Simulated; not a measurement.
## GaAs: what the settings do to the optical spectrum

Aim: to see which settings the spectrum of GaAs depends on, and what each costs.

Calculated with an electronic-structure code; DFT, PBE, plane-wave PAW, default files, scalar-relativistic, independent-particle optical response without local fields.

## (1) Set-up

The structure is cubic, space group F-43m (No. 216). The conventional cell has a = 5.654 Å, b = 5.654 Å, c = 5.654 Å, α = 90.00°, β = 90.00°, γ = 90.00°. Nearest to As lie 4 Ga at 2.45 Å. Nearest to Ga lie 4 As at 2.45 Å. Farther neighbours are not listed.

## (2) Spectrum

With the density converged, the vertical transitions are summed over the zone.

File input.yaml:

```yaml
crystal:
  lattice:
    - [0.0, 2.82685, 2.82685]
    - [2.82685, 0.0, 2.82685]
    - [2.82685, 2.82685, 0.0]
  atoms:
    - { symbol: As, position: [0.75, 0.75, 0.75] }
    - { symbol: Ga, position: [0.0, 0.0, 0.0] }
kpoints:
  mp_grid: { grid: [7, 7, 7] }
scf:
  occupations: { method: fixed }
hamiltonian:
  xc: pbe
  pseudopotentials: { kind: paw }
output:
  optics:
    e_range: [0, 14]
    de: 0.05
    sigma: 0.1
    nscf_kmesh: { grid: [8, 8, 8] }
    bands: { spectra_wanted_up_to: 14 }
```

The run is started by

```sh
dft run input.yaml --threads 4 --pin off --max-ram 8192MiB --backend cpu --events-out ev --progress --plain --runs-dir out
```

Numbers of over 12 decimals in the logs are rounded to 6 here.

The program printed:

```text
[...]
Crystal: 2 atoms, lattice volume = 45.179 Å³
Basis set: ecut = 420 eV, 893 PW (Γ)
Bands: 18, of which v1, the nominal top of the filled ones, is band 14 counted from 1 (13 counted from 0)
[...]
Space group: F-43m (ITA 216), of the structure as read, at distance tolerance 3.6e-5 Å
k-points: 20 of 343 (time reversal used)
[...]
preconditioner: auto → none  [insulator: Δε(μ)=0.507 eV  Ē_g=15.484 eV  n_scr=14 (ndim 8)  ℏωp=23.4 eV  f_vac=0.086  ε∞_Penn≈3.3]
[...]
SCF 1 converged in 8 iterations: F = -8639.828238 eV  dr2 = 8.41e-12
[...]
SCF converged after 8 iterations
Free energy (F): -8639.828238 eV
[...]
Fermi energy:    8.186365 eV
[...]
(head of the table of spectra)
# eps_inf(xx yy zz) = 14.189129 14.189129 14.189129
# eps_inf_bands = all
# eps_inf_summed_bands(xx yy zz) = 14.119607 14.119607 14.119607
# eps_inf_completed(xx yy zz) = 14.189129 14.189129 14.189129
# k_sum = mesh_cells
# eps2_relative_error = 0.0049
# eps_inf_relative_error = 0.0037
# f_sum_n_eff(xx yy zz) = 9.523075 9.523075 9.523075 of n_electrons = 28.000000
# f_sum_n_eff_momentum_only(xx yy zz) = 8.618165 8.618165 8.618165
# n_bands = 30
# n_bands_set_by = photon_energy
# valid_up_to_ev = 22.633265
# evaluated_top_ev = 63.150000
# all_electron_strengths = true
# band_completion = completed
# lanczos_steps = 7
# wanted_up_to_ev = 14.000000
# change_inside_cells = 0.0001 (estimated)
```

It took 6.5 s on 4 threads of Arm Neoverse V1, shared host; peak memory 0.61 GiB.

Numbers from this step:

- electronic dielectric constant ε∞, mean over x, y and z (by symmetry where fewer were run): 14.19
- absorption onset, first axis (α over 10⁴ cm⁻¹, or the direct gap if that lies higher): 0.6994 eV
- main peak of Im epsilon, first axis: 4.241 eV
- photocurrent from vertical transitions in a film 500 nm thick on a perfect mirror (two passes), AM1.5G, no front reflection, all carriers collected: 58.74 mA/cm²
- least direct gap on the mesh: 0.5148 eV
- bands summed: 30
- spectra valid up to: 22.63 eV
- program's estimate of the k-sum error in Im epsilon: 0.49 %
- electrons in the f-sum: 9.523

The Im ε, any direction has structure finer than the step of the table below, so its rows give means over 0.5 eV, whole bins alone (the curve runs from 0 to 14 eV). Peaks (eV: height): 2.25: 17.1, 4.25: 38.5.

Im ε, any direction against photon energy; means over each step:

photon energy (eV), Im ε, any direction and a bar:
```
      0.5        0.5 
      1.0        1.6 #
      1.5        2.4 ##
      2.0        8.1 #########
      2.5       14.8 ##################
      3.0       11.3 #############
      3.5       11.8 ##############
      4.0       25.0 ##############################
      4.5       22.1 ##########################
      5.0       11.7 ##############
      5.5       10.1 ############
      6.0        8.3 ##########
      6.5        5.4 ######
      7.0        3.9 ####
      7.5        2.9 ###
      8.0        2.4 ##
      8.5        2.3 ##
      9.0        1.9 ##
      9.5        1.5 #
     10.0        1.2 #
     10.5        1.0 #
     11.0        0.9 #
     11.5        0.7 
     12.0        0.6 
     12.5        0.5 
     13.0        0.4 
     13.5        0.4
```

## (3) Scissors of 0.4 eV

The gap is opened by hand; the transitions move up and the static response falls.

input.yaml: that of step 2 with these lines changed.

```diff
@@ -20,2 +20,3 @@
     sigma: 0.1
+    scissors: 0.4
     nscf_kmesh: { grid: [8, 8, 8] }
```

The program printed:

```text
[...]
Crystal: 2 atoms, lattice volume = 45.179 Å³
Basis set: ecut = 420 eV, 893 PW (Γ)
Bands: 18, of which v1, the nominal top of the filled ones, is band 14 counted from 1 (13 counted from 0)
[...]
k-points: 20 of 343 (time reversal used)
[...]
SCF 1 converged in 8 iterations: F = -8639.828238 eV  dr2 = 8.41e-12
[...]
SCF converged after 8 iterations
Free energy (F): -8639.828238 eV
[...]
Fermi energy:    8.186365 eV
[...]
(head of the table of spectra)
# eps_inf(xx yy zz) = 12.644183 12.644183 12.644183
# eps_inf_bands = all
# eps_inf_summed_bands(xx yy zz) = 12.573061 12.573061 12.573061
# eps_inf_completed(xx yy zz) = 12.644183 12.644183 12.644183
# k_sum = mesh_cells
# eps2_relative_error = 0.0049
# eps_inf_relative_error = 0.0037
# f_sum_n_eff(xx yy zz) = 9.420672 9.420672 9.420672 of n_electrons = 28.000000
# f_sum_n_eff_momentum_only(xx yy zz) = 8.568186 8.568186 8.568186
# n_bands = 29
# n_bands_set_by = photon_energy
# valid_up_to_ev = 22.364051
# evaluated_top_ev = 63.450000
# all_electron_strengths = true
# band_completion = completed
# lanczos_steps = 7
# wanted_up_to_ev = 14.000000
# change_inside_cells = 0.0001 (estimated)
```

Elapsed: 6.4 s, on 4 threads; peak memory 0.61 GiB.

This step gave:

```
electronic dielectric constant ε∞, mean over x, y and z (by symmetry where fewer were run)                                                          : 12.64
absorption onset, first axis (α over 10⁴ cm⁻¹, or the direct gap if that lies higher)                                                               : 0.9884 eV
main peak of Im epsilon, first axis                                                                                                                 : 4.641 eV
photocurrent from vertical transitions in a film 500 nm thick on a perfect mirror (two passes), AM1.5G, no front reflection, all carriers collected : 47.65 mA/cm²
least direct gap on the mesh                                                                                                                        : 0.9148 eV
bands summed                                                                                                                                        : 29
spectra valid up to                                                                                                                                 : 22.36 eV
electrons in the f-sum                                                                                                                              : 9.421
```

The Im ε has structure finer than the step of the table below, so its rows give means over 0.5 eV, whole bins alone (the curve runs from 0 to 14 eV). Peaks (eV: height): base run 2.25: 17.1, 4.25: 38.5; scissors of 0.4 eV 2.65: 17.1, 4.65: 38.5.

The runs together. The Im ε by photon energy; means over each step:

| photon energy (eV) | base run | scissors of 0.4 eV |
| --- | --- | --- |
| 0.5 | 0.451 | 4.2e-4 |
| 1.0 | 1.59 | 0.709 |
| 1.5 | 2.37 | 1.73 |
| 2.0 | 8.12 | 2.66 |
| 2.5 | 14.8 | 10.8 |
| 3.0 | 11.3 | 13.9 |
| 3.5 | 11.8 | 10.9 |
| 4.0 | 25.0 | 13.4 |
| 4.5 | 22.1 | 28.3 |
| 5.0 | 11.7 | 17.8 |
| 5.5 | 10.1 | 10.9 |
| 6.0 | 8.31 | 10.4 |
| 6.5 | 5.44 | 7.38 |
| 7.0 | 3.88 | 5.08 |
| 7.5 | 2.91 | 3.64 |
| 8.0 | 2.35 | 2.78 |
| 8.5 | 2.32 | 2.28 |
| 9.0 | 1.92 | 2.33 |
| 9.5 | 1.47 | 1.80 |
| 10.0 | 1.21 | 1.42 |
| 10.5 | 1.04 | 1.17 |
| 11.0 | 0.872 | 1.01 |
| 11.5 | 0.678 | 0.832 |
| 12.0 | 0.554 | 0.642 |
| 12.5 | 0.480 | 0.542 |
| 13.0 | 0.445 | 0.464 |
| 13.5 | 0.409 | 0.445 |

ε∞ goes from 14.2 to 12.6, the least direct gap goes from 0.515 to 0.915 eV, the onset goes from 0.699 to 0.988 eV and the main peak goes from 4.24 to 4.64 eV, at about the same cost.

## (4) Scissors of 0.8 eV

input.yaml: that of step 3 with these lines changed.

```diff
@@ -20,3 +20,3 @@
     sigma: 0.1
-    scissors: 0.4
+    scissors: 0.8
     nscf_kmesh: { grid: [8, 8, 8] }
```

The program printed:

```text
[...]
Crystal: 2 atoms, lattice volume = 45.179 Å³
Basis set: ecut = 420 eV, 893 PW (Γ)
Bands: 18, of which v1, the nominal top of the filled ones, is band 14 counted from 1 (13 counted from 0)
[...]
k-points: 20 of 343 (time reversal used)
[...]
SCF 1 converged in 8 iterations: F = -8639.828238 eV  dr2 = 8.41e-12
[...]
SCF converged after 8 iterations
Free energy (F): -8639.828238 eV
[...]
Fermi energy:    8.186365 eV
[...]
(head of the table of spectra)
# eps_inf(xx yy zz) = 11.495035 11.495035 11.495035
# eps_inf_bands = all
# eps_inf_summed_bands(xx yy zz) = 11.424325 11.424325 11.424325
# eps_inf_completed(xx yy zz) = 11.495035 11.495035 11.495035
# k_sum = mesh_cells
# eps2_relative_error = 0.0049
# eps_inf_relative_error = 0.0037
# f_sum_n_eff(xx yy zz) = 9.420672 9.420672 9.420672 of n_electrons = 28.000000
# f_sum_n_eff_momentum_only(xx yy zz) = 8.568186 8.568186 8.568186
# n_bands = 29
# n_bands_set_by = photon_energy
# valid_up_to_ev = 22.764051
# evaluated_top_ev = 63.850000
# all_electron_strengths = true
# band_completion = completed
# lanczos_steps = 7
# wanted_up_to_ev = 14.000000
# change_inside_cells = 0.0001 (estimated)
```

It took 6.5 s on 4 threads; peak memory 0.61 GiB; 23 s of CPU time.

Numbers from this step:

| Property | Result |
| --- | --- |
| electronic dielectric constant ε∞, mean over x, y and z (by symmetry where fewer were run) | 11.50 |
| absorption onset, first axis (α over 10⁴ cm⁻¹, or the direct gap if that lies higher) | 1.348 eV |
| main peak of Im epsilon, first axis | 5.041 eV |
| photocurrent from vertical transitions in a film 500 nm thick on a perfect mirror (two passes), AM1.5G, no front reflection, all carriers collected | 33.54 mA/cm² |
| least direct gap on the mesh | 1.315 eV |
| spectra valid up to | 22.76 eV |

The Im ε has structure finer than the step of the table below, so its rows give means over 0.5 eV, whole bins alone (the curve runs from 0 to 14 eV). Peaks (eV: height): base run 2.25: 17.1, 4.25: 38.5; scissors of 0.8 eV 3.05: 17.1, 5.05: 38.5.

The runs together. The Im ε by photon energy; means over each step:

| photon energy (eV) | base run | scissors of 0.8 eV |
| --- | --- | --- |
| 0.5 | 0.451 | 0 |
| 1.0 | 1.59 | 0.00973 |
| 1.5 | 2.37 | 1.00 |
| 2.0 | 8.12 | 1.84 |
| 2.5 | 14.8 | 3.06 |
| 3.0 | 11.3 | 13.1 |
| 3.5 | 11.8 | 13.0 |
| 4.0 | 25.0 | 10.6 |
| 4.5 | 22.1 | 15.4 |
| 5.0 | 11.7 | 29.3 |
| 5.5 | 10.1 | 15.2 |
| 6.0 | 8.31 | 10.3 |
| 6.5 | 5.44 | 10.4 |
| 7.0 | 3.88 | 6.75 |
| 7.5 | 2.91 | 4.75 |
| 8.0 | 2.35 | 3.43 |
| 8.5 | 2.32 | 2.66 |
| 9.0 | 1.92 | 2.23 |
| 9.5 | 1.47 | 2.30 |
| 10.0 | 1.21 | 1.70 |
| 10.5 | 1.04 | 1.36 |
| 11.0 | 0.872 | 1.13 |
| 11.5 | 0.678 | 0.984 |
| 12.0 | 0.554 | 0.792 |
| 12.5 | 0.480 | 0.610 |
| 13.0 | 0.445 | 0.530 |
| 13.5 | 0.409 | 0.452 |

ε∞ goes from 14.2 to 11.5, the least direct gap goes from 0.515 to 1.31 eV, the onset goes from 0.699 to 1.35 eV and the main peak goes from 4.24 to 5.04 eV, at about the same cost.

## (5) Scissors of 1.2 eV

A scissors shift moves all empty bands up rigidly, as a cheap stand-in for the quasiparticle correction.

input.yaml: that of step 4 with these lines changed.

```diff
@@ -20,3 +20,3 @@
     sigma: 0.1
-    scissors: 0.8
+    scissors: 1.2
     nscf_kmesh: { grid: [8, 8, 8] }
```

The program printed:

```text
[...]
Crystal: 2 atoms, lattice volume = 45.179 Å³
Basis set: ecut = 420 eV, 893 PW (Γ)
Bands: 18, of which v1, the nominal top of the filled ones, is band 14 counted from 1 (13 counted from 0)
[...]
k-points: 20 of 343 (time reversal used)
[...]
SCF 1 converged in 8 iterations: F = -8639.828238 eV  dr2 = 8.41e-12
[...]
SCF converged after 8 iterations
Free energy (F): -8639.828238 eV
[...]
Fermi energy:    8.186365 eV
[...]
(head of the table of spectra)
# eps_inf(xx yy zz) = 10.584582 10.584582 10.584582
# eps_inf_bands = all
# eps_inf_summed_bands(xx yy zz) = 10.512102 10.512102 10.512102
# eps_inf_completed(xx yy zz) = 10.584582 10.584582 10.584582
# k_sum = mesh_cells
# eps2_relative_error = 0.0049
# eps_inf_relative_error = 0.0038
# f_sum_n_eff(xx yy zz) = 9.316604 9.316604 9.316604 of n_electrons = 28.000000
# f_sum_n_eff_momentum_only(xx yy zz) = 8.517576 8.517576 8.517576
# n_bands = 28
# n_bands_set_by = photon_energy
# valid_up_to_ev = 20.868094
# evaluated_top_ev = 62.600000
# all_electron_strengths = true
# band_completion = completed
# lanczos_steps = 7
# wanted_up_to_ev = 14.000000
# change_inside_cells = 0.0001 (estimated)
```

The job ended after 6.3 s (4 threads; peak memory 0.6 GiB; 23 s of CPU time).

Read-outs, printed or worked out from the files:

| Quantity | Value |
| --- | --- |
| electronic dielectric constant ε∞, mean over x, y and z (by symmetry where fewer were run) | 10.58 |
| absorption onset, first axis (α over 10⁴ cm⁻¹, or the direct gap if that lies higher) | 1.723 eV |
| main peak of Im epsilon, first axis | 5.441 eV |
| photocurrent from vertical transitions in a film 500 nm thick on a perfect mirror (two passes), AM1.5G, no front reflection, all carriers collected | 21.06 mA/cm² |
| least direct gap on the mesh | 1.715 eV |
| bands summed | 28 |
| spectra valid up to | 20.87 eV |
| electrons in the f-sum | 9.317 |

The Im ε has structure finer than the step of the table below, so its rows give means over 0.5 eV, whole bins alone (the curve runs from 0 to 14 eV). Peaks (eV: height): base run 2.25: 17.1, 4.25: 38.5; scissors of 1.2 eV 3.45: 17.1, 5.45: 38.5.

The runs together. Table of Im ε by photon energy; means over each step:

| photon energy (eV) | base run | scissors of 1.2 eV |
| --- | --- | --- |
| 0.5 | 0.451 | 0 |
| 1.0 | 1.59 | 0 |
| 1.5 | 2.37 | 0.0723 |
| 2.0 | 8.12 | 1.26 |
| 2.5 | 14.8 | 1.99 |
| 3.0 | 11.3 | 3.80 |
| 3.5 | 11.8 | 14.8 |
| 4.0 | 25.0 | 12.3 |
| 4.5 | 22.1 | 10.5 |
| 5.0 | 11.7 | 17.7 |
| 5.5 | 10.1 | 28.7 |
| 6.0 | 8.31 | 13.7 |
| 6.5 | 5.44 | 9.76 |
| 7.0 | 3.88 | 10.1 |
| 7.5 | 2.91 | 6.25 |
| 8.0 | 2.35 | 4.44 |
| 8.5 | 2.32 | 3.23 |
| 9.0 | 1.92 | 2.55 |
| 9.5 | 1.47 | 2.23 |
| 10.0 | 1.21 | 2.20 |
| 10.5 | 1.04 | 1.61 |
| 11.0 | 0.872 | 1.31 |
| 11.5 | 0.678 | 1.10 |
| 12.0 | 0.554 | 0.949 |
| 12.5 | 0.480 | 0.753 |
| 13.0 | 0.445 | 0.585 |
| 13.5 | 0.409 | 0.515 |

ε∞ goes from 14.2 to 10.6, the least direct gap goes from 0.515 to 1.71 eV, the onset goes from 0.699 to 1.72 eV and the main peak goes from 4.24 to 5.44 eV, at about the same cost.

## (6) Scissors of 1.6 eV

input.yaml: that of step 5 with these lines changed.

```diff
@@ -20,3 +20,3 @@
     sigma: 0.1
-    scissors: 1.2
+    scissors: 1.6
     nscf_kmesh: { grid: [8, 8, 8] }
```

The program printed:

```text
[...]
Crystal: 2 atoms, lattice volume = 45.179 Å³
Basis set: ecut = 420 eV, 893 PW (Γ)
Bands: 18, of which v1, the nominal top of the filled ones, is band 14 counted from 1 (13 counted from 0)
[...]
k-points: 20 of 343 (time reversal used)
[...]
SCF 1 converged in 8 iterations: F = -8639.828238 eV  dr2 = 8.41e-12
[...]
SCF converged after 8 iterations
Free energy (F): -8639.828238 eV
[...]
Fermi energy:    8.186365 eV
[...]
(head of the table of spectra)
# eps_inf(xx yy zz) = 9.837388 9.837388 9.837388
# eps_inf_bands = all
# eps_inf_summed_bands(xx yy zz) = 9.765276 9.765276 9.765276
# eps_inf_completed(xx yy zz) = 9.837388 9.837388 9.837388
# k_sum = mesh_cells
# eps2_relative_error = 0.0049
# eps_inf_relative_error = 0.0039
# f_sum_n_eff(xx yy zz) = 9.316604 9.316604 9.316604 of n_electrons = 28.000000
# f_sum_n_eff_momentum_only(xx yy zz) = 8.517576 8.517576 8.517576
# n_bands = 28
# n_bands_set_by = photon_energy
# valid_up_to_ev = 21.268094
# evaluated_top_ev = 63.000000
# all_electron_strengths = true
# band_completion = completed
# lanczos_steps = 6
# wanted_up_to_ev = 14.000000
# change_inside_cells = 0.0001 (estimated)
```

Wall time 6.2 s (4 threads); peak memory 0.6 GiB.

Numbers from this step:

* electronic dielectric constant ε∞, mean over x, y and z (by symmetry where fewer were run): 9.837
* absorption onset, first axis (α over 10⁴ cm⁻¹, or the direct gap if that lies higher): 2.115 eV
* main peak of Im epsilon, first axis: 5.841 eV
* photocurrent from vertical transitions in a film 500 nm thick on a perfect mirror (two passes), AM1.5G, no front reflection, all carriers collected: 11.79 mA/cm²
* least direct gap on the mesh: 2.115 eV
* spectra valid up to: 21.27 eV

(Part 1 of 2 ends here.)

[Logs are printed without paths, hosts, clocks, repeated set-up lines and the standing remarks that a program may print on its own settings, such as how far it seeks lower states.]

[Hosts, paths, dates, database ids (printed as entryN), source tags and the programs' standing remarks are cut or masked in the printed files.]
